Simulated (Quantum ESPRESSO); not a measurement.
# Simulated XPS, UPS and emission spectra of TlBr, part 5 of 17

Aim: the valence spectrum of TlBr from He I to hard X-rays, and which orbitals make each feature.

Quantum ESPRESSO 7.5; DFT, PBE, plane waves, ultrasoft GBRV pseudopotentials, scalar-relativistic (the session's first sound run).

So far. Step 5 (The base run: bands): At this level the gap is 1.86 eV on the path. Step 5 (The base run: bands): On this path the gap is direct, 1.86 eV, with the valence top at X and the conduction bottom at X.

### Step 6. With spin–orbit coupling: self-consistent run

This step: DFT, PBE, plane waves, norm-conserving PseudoDojo pseudopotentials, with spin-orbit coupling (Quantum ESPRESSO 7.5).

Spin–orbit coupling splits and shifts levels of heavy atoms, so the bands are solved again with spinors.

scf.in

```
&control
  calculation = 'scf'
  prefix = 'pes'
  outdir = './tmp'
  pseudo_dir = './pp'
  tprnfor = .true.
  tstress = .true.
/
&system
  ibrav = 0
  nat = 2
  ntyp = 2
  ecutwfc = 62.0
  ecutrho = 248.0
  occupations = 'smearing'
  nbnd = 36
  smearing = 'fd'
  degauss = 0.00147
  noncolin = .true.
  lspinorb = .true.
/
&electrons
  conv_thr = 1.2e-08
  mixing_beta = 0.5
  electron_maxstep = 120
/
ATOMIC_SPECIES
Tl 204.3800 Tl.upf
Br 79.9040 Br.upf
CELL_PARAMETERS angstrom
 3.980000000 0.000000000 0.000000000
 0.000000000 3.980000000 0.000000000
 0.000000000 0.000000000 3.980000000
ATOMIC_POSITIONS crystal
Tl 0.000000000 0.000000000 0.000000000
Br 0.500000000 0.500000000 0.500000000
K_POINTS automatic
8 8 8 0 0 0
```

The run is started by

```bash
$ OMP_NUM_THREADS=1 mpirun -n 4 pw.x -nk 4 -in scf.in > scf.out
```

What it wrote:

```text
[banner, memory and clock lines left out]
Program PWSCF v.7.5 starts

          URL

     Message from routine setup:
     using ibrav=0 with symmetry is DISCOURAGED, use correct ibrav instead

     G-vector sticks info

     bravais-lattice index     =            0
     lattice parameter (alat)  =       7.5211  a.u.
     unit-cell volume          =     425.4473 (a.u.)^3
     number of atoms/cell      =            2
     number of atomic types    =            2
     number of electrons       =        20.00
     number of Kohn-Sham states=           36
     kinetic-energy cutoff     =      62.0000  Ry
     charge density cutoff     =     248.0000  Ry
     scf convergence threshold =      1.2E-08
     mixing beta               =       0.5000
     number of iterations used =            8  plain     mixing
     Exchange-correlation= PBE
                           (   1   4   3   4   0   0   0)
     Non magnetic calculation with spin-orbit

     celldm(1)=   7.521110  celldm(2)=   0.000000  celldm(3)=   0.000000
     celldm(4)=   0.000000  celldm(5)=   0.000000  celldm(6)=   0.000000

     crystal axes: (cart. coord. in units of alat)
               a(1) = (   1.000000   0.000000   0.000000 )
               a(2) = (   0.000000   1.000000   0.000000 )
               a(3) = (   0.000000   0.000000   1.000000 )

     reciprocal axes: (cart. coord. in units 2 pi/alat)
               b(1) = (  1.000000  0.000000  0.000000 )
               b(2) = (  0.000000  1.000000  0.000000 )
               b(3) = (  0.000000  0.000000  1.000000 )

     PseudoPot. # 1 for Tl read from file:
     ./pp/Tl.upf
     Pseudo is Norm-conserving + core correction, Zval = 13.0
     Generated using ONCVPSP code by D. R. Hamann
     Using radial grid of 2130 points, 10 beta functions with:
                l(1) =   0
                l(2) =   0
                l(3) =   1
                l(4) =   1
                l(5) =   1
                l(6) =   1
                l(7) =   2
                l(8) =   2
                l(9) =   2
               l(10) =   2

     PseudoPot. # 2 for Br read from file:
     ./pp/Br.upf
     Pseudo is Norm-conserving + core correction, Zval =  7.0
     Generated using ONCVPSP code by D. R. Hamann
     Using radial grid of 1110 points, 10 beta functions with:
                l(1) =   0
                l(2) =   0
                l(3) =   1
                l(4) =   1
                l(5) =   1
                l(6) =   1
                l(7) =   2
                l(8) =   2
                l(9) =   2
               l(10) =   2

     atomic species   valence    mass     pseudopotential
     Tl               13.00   204.38000     Tl( 1.00)
     Br                7.00    79.90400     Br( 1.00)

     48 Sym. Ops., with inversion, found

   Cartesian axes

     site n.     atom                  positions (alat units)
         1        Tl     tau(   1) = (   0.0000000   0.0000000   0.0000000  )
         2        Br     tau(   2) = (   0.5000000   0.5000000   0.5000000  )

     number of k points=    35  Fermi-Dirac smearing, width (Ry)=  0.0015
                       cart. coord. in units 2pi/alat
        k(    1) = (   0.0000000   0.0000000   0.0000000), wk =   0.0019531
        k(    2) = (   0.0000000   0.0000000   0.1250000), wk =   0.0117188
        k(    3) = (   0.0000000   0.0000000   0.2500000), wk =   0.0117188
        k(    4) = (   0.0000000   0.0000000   0.3750000), wk =   0.0117188
        k(    5) = (   0.0000000   0.0000000  -0.5000000), wk =   0.0058594
        k(    6) = (   0.0000000   0.1250000   0.1250000), wk =   0.0234375
        k(    7) = (   0.0000000   0.1250000   0.2500000), wk =   0.0468750
        k(    8) = (   0.0000000   0.1250000   0.3750000), wk =   0.0468750
        k(    9) = (   0.0000000   0.1250000  -0.5000000), wk =   0.0234375
        k(   10) = (   0.0000000   0.2500000   0.2500000), wk =   0.0234375
        k(   11) = (   0.0000000   0.2500000   0.3750000), wk =   0.0468750
        k(   12) = (   0.0000000   0.2500000  -0.5000000), wk =   0.0234375
        k(   13) = (   0.0000000   0.3750000   0.3750000), wk =   0.0234375
        k(   14) = (   0.0000000   0.3750000  -0.5000000), wk =   0.0234375
        k(   15) = (   0.0000000  -0.5000000  -0.5000000), wk =   0.0058594
        k(   16) = (   0.1250000   0.1250000   0.1250000), wk =   0.0156250
[...]
k(   28) = (   0.2500000   0.2500000  -0.5000000), wk =   0.0234375
        k(   29) = (   0.2500000   0.3750000   0.3750000), wk =   0.0468750
        k(   30) = (   0.2500000   0.3750000  -0.5000000), wk =   0.0468750
        k(   31) = (   0.2500000  -0.5000000  -0.5000000), wk =   0.0117188
        k(   32) = (   0.3750000   0.3750000   0.3750000), wk =   0.0156250
        k(   33) = (   0.3750000   0.3750000  -0.5000000), wk =   0.0234375
        k(   34) = (   0.3750000  -0.5000000  -0.5000000), wk =   0.0117188
        k(   35) = (  -0.5000000  -0.5000000  -0.5000000), wk =   0.0019531

     Dense  grid:    28113 G-vectors     FFT dimensions: (  40,  40,  40)

     Initial potential from superposition of free atoms

     starting charge      19.9944, renormalised to      20.0000
     Starting wfcs are   26 randomized atomic wfcs +   10 random wfcs

     per-process dynamical memory:    72.2 Mb

     Self-consistent Calculation

     iteration #  1     ecut=    62.00 Ry     beta= 0.50
     Davidson diagonalization with overlap
     ethr =  1.00E-02,  avg # of iterations =  6.1

     Threshold (ethr) on eigenvalues was too large:
     Diagonalizing with lowered threshold

     Davidson diagonalization with overlap
     ethr =  2.74E-04,  avg # of iterations =  4.9

     total energy              =    -152.89509067 Ry
     estimated scf accuracy    <       0.05447169 Ry

     iteration #  2     ecut=    62.00 Ry     beta= 0.50
     Davidson diagonalization with overlap
     ethr =  2.72E-04,  avg # of iterations =  2.3

     total energy              =    -152.90886848 Ry
     estimated scf accuracy    <       0.00359525 Ry

     iteration #  3     ecut=    62.00 Ry     beta= 0.50
     Davidson diagonalization with overlap
     ethr =  1.80E-05,  avg # of iterations =  6.8

     total energy              =    -152.90938067 Ry
     estimated scf accuracy    <       0.00045029 Ry

     iteration #  4     ecut=    62.00 Ry     beta= 0.50
     Davidson diagonalization with overlap
     ethr =  2.25E-06,  avg # of iterations =  6.0

     total energy              =    -152.90941993 Ry
     estimated scf accuracy    <       0.00000921 Ry

     iteration #  5     ecut=    62.00 Ry     beta= 0.50
     Davidson diagonalization with overlap
     ethr =  4.61E-08,  avg # of iterations =  2.0

     total energy              =    -152.90942229 Ry
     estimated scf accuracy    <       0.00000406 Ry

     iteration #  6     ecut=    62.00 Ry     beta= 0.50
     Davidson diagonalization with overlap
     ethr =  2.03E-08,  avg # of iterations =  1.0

     total energy              =    -152.90942238 Ry
     estimated scf accuracy    <       0.00000038 Ry

     iteration #  7     ecut=    62.00 Ry     beta= 0.50
     Davidson diagonalization with overlap
     ethr =  1.89E-09,  avg # of iterations =  2.0

     End of self-consistent calculation

          k = 0.0000 0.0000 0.0000 (  3431 PWs)   bands (ev):

    -8.4315  -8.4315  -5.9363  -5.9363  -5.9363  -5.9363  -3.7878  -3.7878
    -3.7878  -3.7878  -3.6685  -3.6685   0.7081   0.7081   3.6265   3.6265
     4.1821   4.1821   4.1821   4.1821  11.0056  11.0056  12.3569  12.3569
    12.3569  12.3569  13.1590  13.1590  13.1590  13.1590  16.5009  16.5009
    18.7583  18.7583  18.7584  18.7603

          k = 0.0000 0.0000 0.1250 (  3531 PWs)   bands (ev):

    -8.3990  -8.3990  -5.9369  -5.9369  -5.9330  -5.9330  -3.7881  -3.7881
    -3.7801  -3.7801  -3.6753  -3.6753   0.5704   0.5704   3.7099   3.7099
     4.2487   4.2487   4.2551   4.2551  10.4333  10.4333  11.9929  11.9929
    12.4551  12.4551  12.9115  12.9115  13.5203  13.5203  17.3776  17.3776
    18.4925  18.4926  18.6023  18.6025

          k = 0.0000 0.0000 0.2500 (  3511 PWs)   bands (ev):

    -8.3182  -8.3182  -5.9382  -5.9382  -5.9256  -5.9256  -3.7900  -3.7900
    -3.7620  -3.7620  -3.6905  -3.6905   0.2474   0.2474   3.9331   3.9331
     4.4177   4.4177   4.5057   4.5057   9.1006   9.1006  11.2794  11.2794
    12.3330  12.3330  12.7367  12.7367  14.9127  14.9127  17.4490  17.4490
    18.3534  18.3534  18.7173  18.7173

          k = 0.0000 0.0000 0.3750 (  3495 PWs)   bands (ev):

    -8.2335  -8.2335  -5.9396  -5.9396  -5.9194  -5.9194  -3.7939  -3.7939
    -3.7449  -3.7449  -3.7033  -3.7033  -0.0617  -0.0617   4.1766   4.1766
     4.6002   4.6002   4.9728   4.9728   7.7342   7.7342  10.7276  10.7276
    11.7812  11.7812  13.1309  13.1309  16.2655  16.2655  16.8918  16.8918
    18.8549  18.8550  18.9226  18.9226

          k = 0.0000 0.0000-0.5000 (  3514 PWs)   bands (ev):

[...]
18.9472  18.9474  19.3807  19.3813

          k = 0.0000 0.1250 0.1250 (  3535 PWs)   bands (ev):

[...]
17.8143  17.8143  18.8079  18.8079

          k = 0.0000 0.1250 0.2500 (  3524 PWs)   bands (ev):

[...]
17.4821  17.4821  18.3541  18.3541

          k = 0.0000 0.1250 0.3750 (  3503 PWs)   bands (ev):

[...]
17.6387  17.6387  17.9087  17.9087

          k = 0.0000 0.1250-0.5000 (  3498 PWs)   bands (ev):

[...]
18.0059  18.0061  18.3447  18.3447

          k = 0.0000 0.2500 0.2500 (  3521 PWs)   bands (ev):

[...]
16.7334  16.7334  19.3012  19.3014

          k = 0.0000 0.2500 0.3750 (  3511 PWs)   bands (ev):

[...]
17.5149  17.5149  18.3809  18.3810

          k = 0.0000 0.2500-0.5000 (  3530 PWs)   bands (ev):

[...]
17.4179  17.4179  17.8515  17.8515

          k = 0.0000 0.3750 0.3750 (  3512 PWs)   bands (ev):

[...]
17.1548  17.1548  18.2660  18.2660

          k = 0.0000 0.3750-0.5000 (  3498 PWs)   bands (ev):

[...]
16.4653  16.4653  18.4003  18.4003

          k = 0.0000-0.5000-0.5000 (  3532 PWs)   bands (ev):

[...]
15.8936  15.8936  19.7788  19.8730

          k = 0.1250 0.1250 0.1250 (  3524 PWs)   bands (ev):

[...]
17.7858  17.7858  17.8812  17.8812

          k = 0.1250 0.1250 0.2500 (  3522 PWs)   bands (ev):

[...]
k = 0.1250 0.1250 0.3750 (  3513 PWs)   bands (ev):

[...]
k = 0.1250 0.1250-0.5000 (  3502 PWs)   bands (ev):

[...]
k = 0.1250 0.2500 0.2500 (  3512 PWs)   bands (ev):

[...]
k = 0.1250 0.2500 0.3750 (  3500 PWs)   bands (ev):

[...]
k = 0.1250 0.2500-0.5000 (  3504 PWs)   bands (ev):

[...]
k = 0.1250 0.3750 0.3750 (  3500 PWs)   bands (ev):

[...]
k = 0.1250 0.3750-0.5000 (  3494 PWs)   bands (ev):

[...]
k = 0.1250-0.5000-0.5000 (  3512 PWs)   bands (ev):

[...]
k = 0.2500 0.2500 0.2500 (  3515 PWs)   bands (ev):

[...]
k = 0.2500 0.2500 0.3750 (  3505 PWs)   bands (ev):

[...]
k = 0.2500 0.2500-0.5000 (  3492 PWs)   bands (ev):

[...]
19.7846  19.7848  20.1539  20.1539

          k = 0.2500 0.3750 0.3750 (  3499 PWs)   bands (ev):

[...]
19.3597  19.3597  20.2289  20.2289

          k = 0.2500 0.3750-0.5000 (  3504 PWs)   bands (ev):

[...]
20.0040  20.0041  20.5385  20.5385

          k = 0.2500-0.5000-0.5000 (  3492 PWs)   bands (ev):

[...]
19.8230  19.8230  21.2752  21.2936

          k = 0.3750 0.3750 0.3750 (  3503 PWs)   bands (ev):

[...]
20.6707  20.6707  21.4970  21.4971

          k = 0.3750 0.3750-0.5000 (  3506 PWs)   bands (ev):

[...]
21.2181  21.2181  21.8223  21.8224

          k = 0.3750-0.5000-0.5000 (  3500 PWs)   bands (ev):

    -7.9270  -7.9270  -5.9223  -5.9223  -5.9104  -5.9104  -3.8201  -3.8201
    -3.7042  -3.7042  -3.6860  -3.6860   2.4093   2.4093   3.0382   3.0382
     3.2902   3.2902   3.5992   3.5992   7.0662   7.0662   8.1617   8.1617
     8.3177   8.3177  16.9160  16.9160  17.8118  17.8118  17.8829  17.8829
    21.5018  21.5021  21.8769  21.8770

          k =-0.5000-0.5000-0.5000 (  3544 PWs)   bands (ev):

    -7.8973  -7.8973  -5.9217  -5.9217  -5.9217  -5.9217  -3.8389  -3.8389
    -3.6933  -3.6933  -3.6933  -3.6933   2.6141   2.6141   3.1483   3.1483
     3.5159   3.5159   3.5159   3.5159   6.6153   6.6153   7.8051   7.8051
     7.8051   7.8051  17.9954  17.9954  18.2153  18.2153  18.2153  18.2153
    21.7059  21.7061  21.7326  21.7327

     the Fermi energy is     5.7631 ev

!    total energy              =    -152.90942245 Ry
     estimated scf accuracy    <          2.4E-09 Ry
     smearing contrib. (-TS)   =      -0.00000000 Ry
     internal energy E=F+TS    =    -152.90942245 Ry

     The total energy is F=E-TS. E is the sum of the following terms:
     one-electron contribution =     -30.74160728 Ry
     hartree contribution      =      27.96694451 Ry
     xc contribution           =     -48.48976319 Ry
     ewald contribution        =    -101.64499650 Ry

     convergence has been achieved in   7 iterations

     Forces acting on atoms (cartesian axes, Ry/au):

     atom    1 type  1   force =     0.00000000    0.00000000    0.00000000
     atom    2 type  2   force =     0.00000000    0.00000000    0.00000000

     Total force =     0.000000     Total SCF correction =     0.000000

     Computing stress (Cartesian axis) and pressure

          total   stress  (Ry/bohr**3)                   (kbar)     P=       10.40
   0.00007072   0.00000000   0.00000000           10.40        0.00        0.00
   0.00000000   0.00007072   0.00000000            0.00       10.40        0.00
   0.00000000   0.00000000   0.00007072            0.00        0.00       10.40

     XML data file, charge density, pseudopotentials, collected wavefunctions

                                        0.00s GPU  (     356 calls)
```

Elapsed: 35 s, on 4 MPI ranks of Arm Neoverse V1, shared host.

Numbers from this step:

* free energy: -2080.4387 eV
* Fermi energy: 5.763 eV
* pressure: 1.04 GPa
* gap on the k-mesh: 1.252 eV

The run ends at a pressure of 1.04 GPa.

[end of part 5 of 17]

[Logs are printed without paths, hosts, clocks, repeated set-up lines and the standing remarks that a program may print on its own settings, such as how far it seeks lower states.]

[Hosts, paths, dates, database ids (printed as entryN), source tags and the programs' standing remarks are cut or masked in the printed files.]

[Maps of the electrostatic potential energy from the unnamed code leave out the sawtooth potential of an applied field or a dipole correction, so their vacuum need not be flat; work functions include it.]

[Peak lists hold at most the 14 tallest peaks of each spectrum; further lines can be left out.]
